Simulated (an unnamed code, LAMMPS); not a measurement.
# Amorphous Zn22Hg13S35 (70 atoms): a short ab initio trajectory

How do the atoms of amorphous Zn22Hg13S35 (70 atoms) move, and what local order do they keep?

Method: Kohn-Sham DFT, PBEsol, PAW (set soft_2), plane waves, in the unnamed code.

### Step 1. The starting structure

The cell holds 70 atoms: 22 Zn, 13 Hg and 35 S. Its edges and angles: a = 11.581 Å, b = 11.581 Å, c = 11.581 Å, α = 90.0°, β = 90.0°, γ = 90.0°. 70 atoms (22 Zn, 13 Hg, 35 S) placed at random at 5.53 g/cm³, melted at 2500 K for 10 ps at fixed volume with the Stillinger-Weber II-VI potential (Zhou et al., Phys. Rev. B 88, 085309 (2013)). Quenched from 2500 K to 500 K at 100 K/ps and fixed volume, held 5 ps.

Before any run, some limits are plain. The quench rate of 100 K/ps is orders of magnitude faster than experiment, which tends to freeze in extra defects. The starting topology of bonds comes from the classical model. The Brillouin zone is sampled at Γ only, in a cell whose shortest periodic width is 12 Å. No spin–orbit coupling is included, so levels derived from the heavy atoms are approximate.

### Step 2. How the cell was made

A classical potential supplies the starting structure, since it reaches far longer times than DFT.

This step: classical MD, Stillinger-Weber II-VI potential (Zhou et al., Phys. Rev. B 88, 085309 (2013)) (LAMMPS 22 Jul 2025 - Update 4).

File in.lmp:

```
# melt-quench of Zn22Hg13S35
units metal
atom_style atomic
boundary p p p
region box block 0 11.5811 0 11.5811 0 11.5811
create_box 3 box
mass 1 65.3800   # Zn
mass 2 200.5920   # Hg
mass 3 32.0600   # S
create_atoms 1 random 22 407019 NULL overlap 2.02 maxtry 2000
create_atoms 2 random 13 407026 NULL overlap 2.02 maxtry 2000
create_atoms 3 random 35 407033 NULL overlap 2.02 maxtry 2000
pair_style sw
pair_coeff * * CdTeZnSeHgS0.sw Zn Hg S
neigh_modify delay 0 every 1 check yes
thermo_style custom step time temp pe press density
thermo_modify norm yes
timestep 0.001
thermo 100
min_style cg
minimize 1e-4 1e-4 200 2000
reset_timestep 0
velocity all create 2500 407020 mom yes dist gaussian
fix lim all nve/limit 0.05
fix lan all langevin 2500 2500 0.1 407021 zero yes
thermo 500
run 1000 post no
unfix lim
unfix lan
thermo 1666
fix md all nvt temp 2500 2500 0.1
run 10000 post no
unfix md
thermo 2000
fix md all nvt temp 2500 500 0.1
run 20000 post no
unfix md
thermo 2500
fix md all nvt temp 500 500 0.1
run 5000 post no
unfix md
write_dump all custom glass.dump id type xs ys zs modify sort id
```

Run with:

```bash
$ lmp -in in.lmp -log none -nocite
```

Numbers of over 12 decimals in the logs are rounded to 6 here.

Output:

```text
LAMMPS (22 Jul 2025 - Update 4)
Created orthogonal box = (0 0 0) to (11.5811 11.5811 11.5811)
Created 22 atoms
Created 13 atoms
Created 35 atoms
   Step          Time           Temp          PotEng         Press         Density
         0   0              0              1.0128125      748619.87      5.5250376
       100   0.1            0             -2.2351638      1121.8639      5.5250376
       114   0.114          0             -2.2515788      3484.4202      5.5250376
114 steps with 70 atoms
Minimization stats:
  Stopping criterion = energy tolerance
  Energy initial, next-to-last, final =
      1.01281247380027  -2.25136112793829  -2.25157877841867
  Force two-norm initial, final = 122.94096 0.51295875
  Iterations, force evaluations = 114 189
   Step          Time           Temp          PotEng         Press         Density
         0   0              2500          -2.2515788      18817.289      5.5250376
       500   0.5            2275.6983     -1.8932028      71466.496      5.5250376
      1000   1              2536.9939     -1.8908103      92990.337      5.5250376
1000 steps with 70 atoms
   Step          Time           Temp          PotEng         Press         Density
      1000   1              2536.9939     -1.8908103      92990.336      5.5250376
      1666   1.666          2558.9252     -1.9028854      99532.076      5.5250376
      3332   3.332          2751.2464     -1.9444276      95244          5.5250376
      4998   4.998          2217.6274     -1.94872        48014.704      5.5250376
      6664   6.664          2922.6052     -1.9504163      34935.128      5.5250376
      8330   8.33           2678.0165     -1.9406824      85395.97       5.5250376
[... 2 lines left out ...]
10000 steps with 70 atoms
   Step          Time           Temp          PotEng         Press         Density
[... 12 lines left out ...]
20000 steps with 70 atoms
   Step          Time           Temp          PotEng         Press         Density
     31000   31             567.59511     -2.3287762     -12317.084      5.5250376
     32500   32.5           461.33895     -2.3306286     -12266.334      5.5250376
     35000   35             512.43264     -2.3280528     -9430.5045      5.5250376
     36000   36             461.15206     -2.3364692     -4838.5135      5.5250376
5000 steps with 70 atoms
```

### Step 3. Dynamics started at 300 K

Without a thermostat the total energy must stay constant, which tests forces and time step. The time step is 2.0 fs.

File input.yaml:

```yaml
crystal:
  lattice:
    - [11.5811, 0.0, 0.0]
    - [0.0, 11.5811, 0.0]
    - [0.0, 0.0, 11.5811]
  atoms:
    - { symbol: Zn, position: [0.62825, 0.51948, 0.93703] }
    - { symbol: Zn, position: [0.28334, 0.8243, 0.47057] }
    - { symbol: Zn, position: [0.15311, 0.1538, 0.55861] }
    - { symbol: Zn, position: [0.49994, 0.72821, 0.75256] }
    - { symbol: Zn, position: [0.06067, 0.98942, 0.27382] }
    - { symbol: Zn, position: [0.96133, 0.003, 0.99701] }
    - { symbol: Zn, position: [0.50498, 0.42305, 0.23254] }
    - { symbol: Zn, position: [0.99081, 0.49992, 0.97823] }
    - { symbol: Zn, position: [0.35589, 0.12887, 0.29599] }
    - { symbol: Zn, position: [0.7431, 0.18518, 0.79635] }
    - { symbol: Zn, position: [0.05538, 0.65464, 0.21612] }
    - { symbol: Zn, position: [0.02229, 0.55359, 0.4551] }
    - { symbol: Zn, position: [0.55876, 0.99079, 0.53882] }
    - { symbol: Zn, position: [0.47083, 0.21921, 0.9681] }
    - { symbol: Zn, position: [0.10356, 0.43528, 0.71733] }
    - { symbol: Zn, position: [0.6022, 0.64683, 0.52296] }
    - { symbol: Zn, position: [0.88955, 0.75028, 0.77594] }
    - { symbol: Zn, position: [0.07141, 0.34396, 0.314] }
    - { symbol: Zn, position: [0.86682, 0.15741, 0.48364] }
    - { symbol: Zn, position: [0.84764, 0.82093, 0.4525] }
    - { symbol: Zn, position: [0.56672, 0.31572, 0.57438] }
    - { symbol: Zn, position: [0.76624, 0.49051, 0.28866] }
    - { symbol: Hg, position: [0.05396, 0.85449, 0.56431] }
    - { symbol: Hg, position: [0.31048, 0.56216, 0.93573] }
    - { symbol: Hg, position: [0.31136, 0.47172, 0.47985] }
    - { symbol: Hg, position: [0.21525, 0.91589, 0.78845] }
    - { symbol: Hg, position: [0.67038, 0.0444, 0.23352] }
    - { symbol: Hg, position: [0.16715, 0.24377, 0.07821] }
    - { symbol: Hg, position: [0.79186, 0.719, 0.08629] }
    - { symbol: Hg, position: [0.33894, 0.87432, 0.09456] }
    - { symbol: Hg, position: [0.85421, 0.26428, 0.10289] }
    - { symbol: Hg, position: [0.82079, 0.50014, 0.65421] }
    - { symbol: Hg, position: [0.54244, 0.78087, 0.21934] }
    - { symbol: Hg, position: [0.58056, 0.92954, 0.95437] }
    - { symbol: Hg, position: [0.34612, 0.61246, 0.20503] }
    - { symbol: S, position: [0.65813, 0.31786, 0.95921] }
    - { symbol: S, position: [0.77997, 0.93634, 0.06846] }
    - { symbol: S, position: [0.03767, 0.63691, 0.66659] }
    - { symbol: S, position: [0.80564, 0.61025, 0.45295] }
    - { symbol: S, position: [0.22213, 0.01492, 0.40479] }
    - { symbol: S, position: [0.51607, 0.46922, 0.43575] }
    - { symbol: S, position: [0.57436, 0.51755, 0.72835] }
    - { symbol: S, position: [0.36615, 0.37234, 0.05776] }
    - { symbol: S, position: [0.30955, 0.47556, 0.72714] }
    - { symbol: S, position: [0.82403, 0.58221, 0.89184] }
    - { symbol: S, position: [0.51338, 0.15942, 0.4291] }
    - { symbol: S, position: [0.66953, 0.28482, 0.23598] }
    - { symbol: S, position: [0.29854, 0.7375, 0.6601] }
    - { symbol: S, position: [0.94407, 0.48114, 0.19598] }
    - { symbol: S, position: [0.04425, 0.3377, 0.53455] }
    - { symbol: S, position: [0.60837, 0.02795, 0.75446] }
    - { symbol: S, position: [0.46549, 0.06787, 0.1248] }
    - { symbol: S, position: [0.94422, 0.81812, 0.26752] }
    - { symbol: S, position: [0.45424, 0.25127, 0.75248] }
    - { symbol: S, position: [0.07416, 0.32832, 0.89083] }
    - { symbol: S, position: [0.12543, 0.66057, 0.0168] }
    - { symbol: S, position: [0.27952, 0.3208, 0.31305] }
    - { symbol: S, position: [0.95322, 0.16966, 0.28978] }
    - { symbol: S, position: [0.7432, 0.99638, 0.43901] }
    - { symbol: S, position: [0.49185, 0.81122, 0.44014] }
    - { symbol: S, position: [0.23055, 0.15028, 0.73558] }
    - { symbol: S, position: [0.20519, 0.64833, 0.3865] }
    - { symbol: S, position: [0.15423, 0.02323, 0.09603] }
    - { symbol: S, position: [0.9282, 0.13539, 0.85034] }
    - { symbol: S, position: [0.7737, 0.29176, 0.63063] }
    - { symbol: S, position: [0.98229, 0.05202, 0.62235] }
    - { symbol: S, position: [0.03023, 0.84264, 0.87888] }
    - { symbol: S, position: [0.47752, 0.72386, 0.95049] }
    - { symbol: S, position: [0.70448, 0.80184, 0.66792] }
    - { symbol: S, position: [0.62501, 0.58661, 0.14999] }
kpoints:
  mp_grid: { grid: [1, 1, 1] }
hamiltonian:
  xc: pbesol
scf:
  occupations: { method: fermi_dirac, width: 0.05 }
output:
  forces: true
  stress: true
md:
  timestep: 2.0
  n_steps: 72
  ensemble: nve
  temperature: 300
  initial_velocities: maxwell_boltzmann
  seed: 6051
```

Run with:

```bash
$ dft run input.yaml --threads 4 --pin off --max-ram 8192MiB --backend cpu --events-out ev --progress --plain --runs-dir out
```

Output:

```text
Warning: md: disabling space-group detection — thermal motion breaks the input geometry's symmetry, so no spatial operation reduces the k-mesh or symmetrises the density; time reversal is kept, so that k and −k are solved as one point where they differ and the mesh holds both, and exact exchange and, on two spinor components, a DFT+U term hold to it where the run has them: [...]
Warning: output.stress: scf.convergence.dr2_threshold = 7e-8 eV (the default of an md: trajectory) is looser than the 7e-9 eV advised for a printed stress (1e-10 eV for each atom of the cell: 70). What an SCF threshold leaves in a stress goes as its square root, and in the free energy as the threshold itself, and one threshold admits the most on a small cell: [...]
Engine: dft, aarch64-unknown-linux-gnu
Pseudopotentials: kind: paw
Pseudopotential: Zn, paw, valence charge 12, recommended cutoff 420 eV (normal), Zn.paw
Pseudopotential: Hg, paw, valence charge 20, recommended cutoff 420 eV (normal), Hg.paw
Pseudopotential: S, paw, valence charge 6, recommended cutoff 420 eV (normal), S.paw
[... 3 lines on functional and potentials left out ...]
Crystal: 70 atoms, lattice volume = 1553.279 Å³
Basis set: ecut = 420 eV, 30551 PW (Γ), exchange–correlation on 160×160×160 points (8 copies of the dense FFT grid, shifted against one another)
Bands: 441, of which v1, the nominal top of the filled ones, is band 367 counted from 1 (366 counted from 0)
Symmetry: 1 space group operations
k-points: 1
[... 10 lines on functional and potentials left out ...]
Initial density: superposition of atomic densities (neutral atoms: chi_scale 0, normalization atom), corrected by the library's trained network
Initial wavefunctions: pseudopotential atomic-orbital guess
Functional: x = pbesol(κ = 0.804, μ = 0.123457), c = pbesol(β = 0.046)
SCF iter   1: F=—  HF=-280846.142077 eV  |F-HF|=—  |Δ(HF+E_count)|=         —  Δρ=6.12e-3  dr2=1.26e0  ethr=1.77e-3  ⟨swp⟩=6.0  Hψ=1593  notcnv=0  defer=18
preconditioner: auto → LDOS  [insulator: Δε(μ)=0.132 eV  Ē_g=9.450 eV  σ=0.050 eV  W_gap=0.58  n_scr=364 (ndim 8)  ℏωp=23.6 eV  f_vac=0.046  D(μ)=15.68/eV (n_scr^D=80)  ε∞_Penn≈7.3  β→1.0]
SCF iter   2: F=—  HF=-280846.074781 eV  |F-HF|=—  |Δ(HF+E_count)|=   6.73e-2  Δρ=4.89e-3  dr2=5.34e-1  ethr=1.71e-4  ⟨swp⟩=2.0  Hψ=841  notcnv=0  defer=55
SCF iter   3: F=—  HF=-280845.954352 eV  |F-HF|=—  |Δ(HF+E_count)|=   1.20e-1  Δρ=1.90e-3  dr2=6.12e-2  ethr=7.27e-5  ⟨swp⟩=2.0  Hψ=713  notcnv=0  defer=55
SCF iter   4: F=—  HF=-280845.937747 eV  |F-HF|=—  |Δ(HF+E_count)|=   1.66e-2  Δρ=5.04e-4  dr2=9.10e-3  ethr=8.34e-6  ⟨swp⟩=2.0  Hψ=655  notcnv=0  defer=55
SCF iter   5: F=—  HF=-280845.936695 eV  |F-HF|=—  |Δ(HF+E_count)|=   1.05e-3  Δρ=1.80e-4  dr2=9.20e-4  ethr=1.24e-6  ⟨swp⟩=2.0  Hψ=662  notcnv=0  defer=55
SCF iter   6: F=—  HF=-280845.936347 eV  |F-HF|=—  |Δ(HF+E_count)|=   3.48e-4  Δρ=8.00e-5  dr2=1.56e-4  ethr=1.25e-7  ⟨swp⟩=2.0  Hψ=665  notcnv=0  defer=55
SCF iter   7: F=—  HF=-280845.936297 eV  |F-HF|=—  |Δ(HF+E_count)|=   5.00e-5  Δρ=3.66e-5  dr2=3.01e-5  ethr=2.12e-8  ⟨swp⟩=2.0  Hψ=664  notcnv=0  defer=55
SCF iter   8: F=—  HF=-280845.935985 eV  |F-HF|=—  |Δ(HF+E_count)|=   3.11e-4  Δρ=1.39e-5  dr2=4.97e-6  ethr=4.10e-9  ⟨swp⟩=2.0  Hψ=719  notcnv=0  defer=55
SCF iter   9: F=—  HF=-280845.935985 eV  |F-HF|=—  |Δ(HF+E_count)|=   6.38e-7  Δρ=6.26e-6  dr2=1.15e-6  ethr=6.78e-10  ⟨swp⟩=2.0  Hψ=665  notcnv=0  defer=55
SCF iter  10: F=—  HF=-280845.935984 eV  |F-HF|=—  |Δ(HF+E_count)|=   1.25e-7  Δρ=3.21e-6  dr2=2.72e-7  ethr=1.57e-10  ⟨swp⟩=2.0  Hψ=665  notcnv=0  defer=55
SCF iter  11: F=-280845.935984 eV  HF=-280845.935984 eV  |F-HF|=4.42e-8  |Δ(HF+E_count)|=   3.91e-8  Δρ=1.47e-6  dr2=5.39e-8  ethr=9.54e-12  ⟨swp⟩=4.0  Hψ=1410  notcnv=0
SCF 1 converged in 11 iterations: F = -280845.935984 eV  dr2 = 5.39e-8
  greatest PAW one-centre occupation: 1.000 electrons in one spin orbital (limit 2), on the Hg atom at site 22 (counted from 0), in its partial waves of l = 0
md step     0: t =     0.00 fs  T =   300.0 K  F+E_penalty+E_count = -280845.93598441 eV  E_kin = 2.675682 eV  conserved = -280843.26030243 eV  P_inst = -4.9864 GPa  (11 SCF iters)
[... from here on, the SCF cycles and remarks between the steps are left out ...]
md step     1: t =     2.00 fs  T =   301.7 K  F+E_penalty+E_count = -280845.95143787 eV  E_kin = 2.691133 eV  conserved = -280843.26030515 eV  P_inst = -4.9932 GPa  (10 SCF iters)
md step     2: t =     4.00 fs  T =   306.8 K  F+E_penalty+E_count = -280845.99704242 eV  E_kin = 2.736696 eV  conserved = -280843.26034680 eV  P_inst = -4.9940 GPa  (10 SCF iters)
md step     3: t =     6.00 fs  T =   315.2 K  F+E_penalty+E_count = -280846.07211927 eV  E_kin = 2.811692 eV  conserved = -280843.26042742 eV  P_inst = -4.9887 GPa  (10 SCF iters)
md step     4: t =     8.00 fs  T =   326.8 K  F+E_penalty+E_count = -280846.17538408 eV  E_kin = 2.914837 eV  conserved = -280843.26054725 eV  P_inst = -4.9771 GPa  (10 SCF iters)
md step     5: t =    10.00 fs  T =   341.3 K  F+E_penalty+E_count = -280846.30494793 eV  E_kin = 3.044242 eV  conserved = -280843.26070561 eV  P_inst = -4.9590 GPa  (3 SCF iters)
[...]
md step    11: t =    22.00 fs  T =   470.4 K  F+E_penalty+E_count = -280847.45776224 eV  E_kin = 4.195417 eV  conserved = -280843.26234557 eV  P_inst = -4.6913 GPa  (3 SCF iters)
md step    12: t =    24.00 fs  T =   494.5 K  F+E_penalty+E_count = -280847.67340165 eV  E_kin = 4.410724 eV  conserved = -280843.26267747 eV  P_inst = -4.6162 GPa  (4 SCF iters)
md step    13: t =    26.00 fs  T =   518.0 K  F+E_penalty+E_count = -280847.88308741 eV  E_kin = 4.620091 eV  conserved = -280843.26299669 eV  P_inst = -4.5313 GPa  (4 SCF iters)
md step    14: t =    28.00 fs  T =   540.3 K  F+E_penalty+E_count = -280848.08223804 eV  E_kin = 4.818949 eV  conserved = -280843.26328953 eV  P_inst = -4.4367 GPa  (3 SCF iters)
md step    15: t =    30.00 fs  T =   561.0 K  F+E_penalty+E_count = -280848.26678940 eV  E_kin = 5.003250 eV  conserved = -280843.26353893 eV  P_inst = -4.3323 GPa  (4 SCF iters)
md step    16: t =    32.00 fs  T =   579.6 K  F+E_penalty+E_count = -280848.43344728 eV  E_kin = 5.169718 eV  conserved = -280843.26372888 eV  P_inst = -4.2184 GPa  (3 SCF iters)
md step    17: t =    34.00 fs  T =   596.0 K  F+E_penalty+E_count = -280848.57992193 eV  E_kin = 5.316074 eV  conserved = -280843.26384763 eV  P_inst = -4.0956 GPa  (6 SCF iters)
md step    18: t =    36.00 fs  T =   610.1 K  F+E_penalty+E_count = -280848.70511303 eV  E_kin = 5.441225 eV  conserved = -280843.26388793 eV  P_inst = -3.9646 GPa  (4 SCF iters)
md step    19: t =    38.00 fs  T =   621.8 K  F+E_penalty+E_count = -280848.80921574 eV  E_kin = 5.545367 eV  conserved = -280843.26384911 eV  P_inst = -3.8264 GPa  (4 SCF iters)
md step    20: t =    40.00 fs  T =   631.2 K  F+E_penalty+E_count = -280848.89373031 eV  E_kin = 5.629994 eV  conserved = -280843.26373640 eV  P_inst = -3.6823 GPa  (10 SCF iters)
md step    21: t =    42.00 fs  T =   638.8 K  F+E_penalty+E_count = -280848.96135578 eV  E_kin = 5.697789 eV  conserved = -280843.26356679 eV  P_inst = -3.5338 GPa  (4 SCF iters)
md step    22: t =    44.00 fs  T =   645.0 K  F+E_penalty+E_count = -280849.01572708 eV  E_kin = 5.752356 eV  conserved = -280843.26337061 eV  P_inst = -3.3824 GPa  (4 SCF iters)
md step    23: t =    46.00 fs  T =   650.0 K  F+E_penalty+E_count = -280849.06094063 eV  E_kin = 5.797746 eV  conserved = -280843.26319456 eV  P_inst = -3.2296 GPa  (4 SCF iters)
[...]
md step    65: t =   130.00 fs  T =   657.9 K  F+E_penalty+E_count = -280849.13019953 eV  E_kin = 5.868127 eV  conserved = -280843.26207276 eV  P_inst = -1.5423 GPa  (5 SCF iters)
md step    66: t =   132.00 fs  T =   649.9 K  F+E_penalty+E_count = -280849.05793665 eV  E_kin = 5.796073 eV  conserved = -280843.26186342 eV  P_inst = -1.4990 GPa  (4 SCF iters)
md step    67: t =   134.00 fs  T =   644.8 K  F+E_penalty+E_count = -280849.01289717 eV  E_kin = 5.751158 eV  conserved = -280843.26173921 eV  P_inst = -1.4570 GPa  (5 SCF iters)
md step    68: t =   136.00 fs  T =   643.1 K  F+E_penalty+E_count = -280848.99717562 eV  E_kin = 5.735473 eV  conserved = -280843.26170291 eV  P_inst = -1.4176 GPa  (3 SCF iters)
md step    69: t =   138.00 fs  T =   644.7 K  F+E_penalty+E_count = -280849.01153511 eV  E_kin = 5.749785 eV  conserved = -280843.26174970 eV  P_inst = -1.3817 GPa  (5 SCF iters)
md step    70: t =   140.00 fs  T =   649.6 K  F+E_penalty+E_count = -280849.05547566 eV  E_kin = 5.793609 eV  conserved = -280843.26186664 eV  P_inst = -1.3500 GPa  (11 SCF iters)
md step    71: t =   142.00 fs  T =   657.6 K  F+E_penalty+E_count = -280849.12743557 eV  E_kin = 5.865402 eV  conserved = -280843.26203310 eV  P_inst = -1.3227 GPa  (4 SCF iters)
md step    72: t =   144.00 fs  T =   668.6 K  F+E_penalty+E_count = -280849.22510456 eV  E_kin = 5.962879 eV  conserved = -280843.26222590 eV  P_inst = -1.3000 GPa  (12 SCF iters)
SCF converged after 12 iterations
Free energy (F): -280849.225105 eV
Harris-Foulkes:  -280849.225105 eV  (|F-HF|=1.42e-8)
Internal energy: -280849.123441 eV  (E = F + TS)
E sigma→0 (E₀):  -280849.174273 eV
Entropy (-TS):   -0.101664 eV (-1.452 meV/atom)
Fermi energy:    6.966395 eV
--- Per-component energies (eV) ---
  E_band       = -6636.452787
  E_kinetic    = 14416.876412
  E_local      = -93703.673718  (includes V_loc(G=0)·N_el)
  E_nonlocal   = 15558.421963
  E_hartree    = 39667.861235
  E_xc         = -9155.225973
  E_vxc        = -7561.863728  (∫ρ·V_xc dr)
  E_paw        = -187268.751251  (= ΣΔE_a)
  E_vpaw       = -14681.940908  (= ΣTr[D̂ρ^β])
  E_aug_tail   = 0.003722  (compensation charges beyond the density's cutoff)
  E_ewald      = -60388.618331
  E_core_change = 23.982501  (= ΣΔE_core)
  E_smearing   = -0.101664  (= −TS)
  E_closure    = 0.000000  (closes the sum)
  Σ components = -280849.225105   (vs F -280849.225105, Δ=0.00e0)
--- Forces (eV/Å), atoms counted from 1 ---
  atom   1  Zn    -0.76066628    -0.14206291     0.17995681
  atom   2  Zn     0.53091482     0.56103538     0.50141973
  atom   3  Zn    -0.55931483    -0.14758413     0.73863978
  atom   4  Zn    -0.13402955    -0.03641959     0.71096941
  atom   5  Zn    -0.07028171    -0.51273889    -0.39128300
  atom   6  Zn    -0.27850483     1.19168366     0.89603145
  atom   7  Zn     0.05854050     0.09142149    -0.06821071
  atom   8  Zn     0.60626939     0.01836105    -1.57881225
  atom   9  Zn     0.11898886     0.97039752    -0.35761897
  atom  10  Zn    -0.36766759    -0.18547973     1.28414675
  atom  11  Zn     0.19985992    -0.42692995     0.77476198
  atom  12  Zn     0.99729218     0.38081115    -1.40525111
  atom  13  Zn    -0.65654596    -0.42196900     0.32057495
  atom  14  Zn    -0.45321959    -0.09819297    -0.19230286
[...]
atom  69  S      1.08963691    -0.72780089     0.53402612
  atom  70  S      1.04323527    -0.16626424     0.23998400
  max |Σ_I F_I| component: 2.10e-5 eV/Å
--- Stress (GPa, compression-positive) ---
       -2.699892       0.053397      -1.615882
        0.053397      -2.950287      -0.520695
       -1.615882      -0.520695       0.502291
  P = ⅓ Tr σ = -1.7160 GPa (-17.160 kbar)
--- MD trajectory: 72 steps, t = 0.0 → 144.0 fs ---
  final state: T = 668.6 K   F+E_penalty+E_count = -280849.22510456 eV   E_kin = 5.962879 eV
  conserved energy: peak-to-peak 9.144e-3 eV (1.306e-4 eV/atom) over 144.0 fs
```

Wall time 17 min (4 threads of Arm Neoverse V1, shared host); peak memory 2.4 GiB; 65 min of CPU time.

Reading the cycles: dr2 is the Hartree energy of the density residual (eV), the measure of convergence; HF is the Harris–Foulkes estimate of the energy, which meets the free energy F at convergence.

The program notes that the SCF threshold is loose for the stress and it switched symmetry off.

(Continued in part 2 of 3.)

[Logs are printed without paths, hosts, clocks, repeated set-up lines and the standing remarks that a program may print on its own settings, such as how far it seeks lower states.]

[Hosts, paths, dates, database ids (printed as entryN), source tags and the programs' standing remarks are cut or masked in the printed files.]
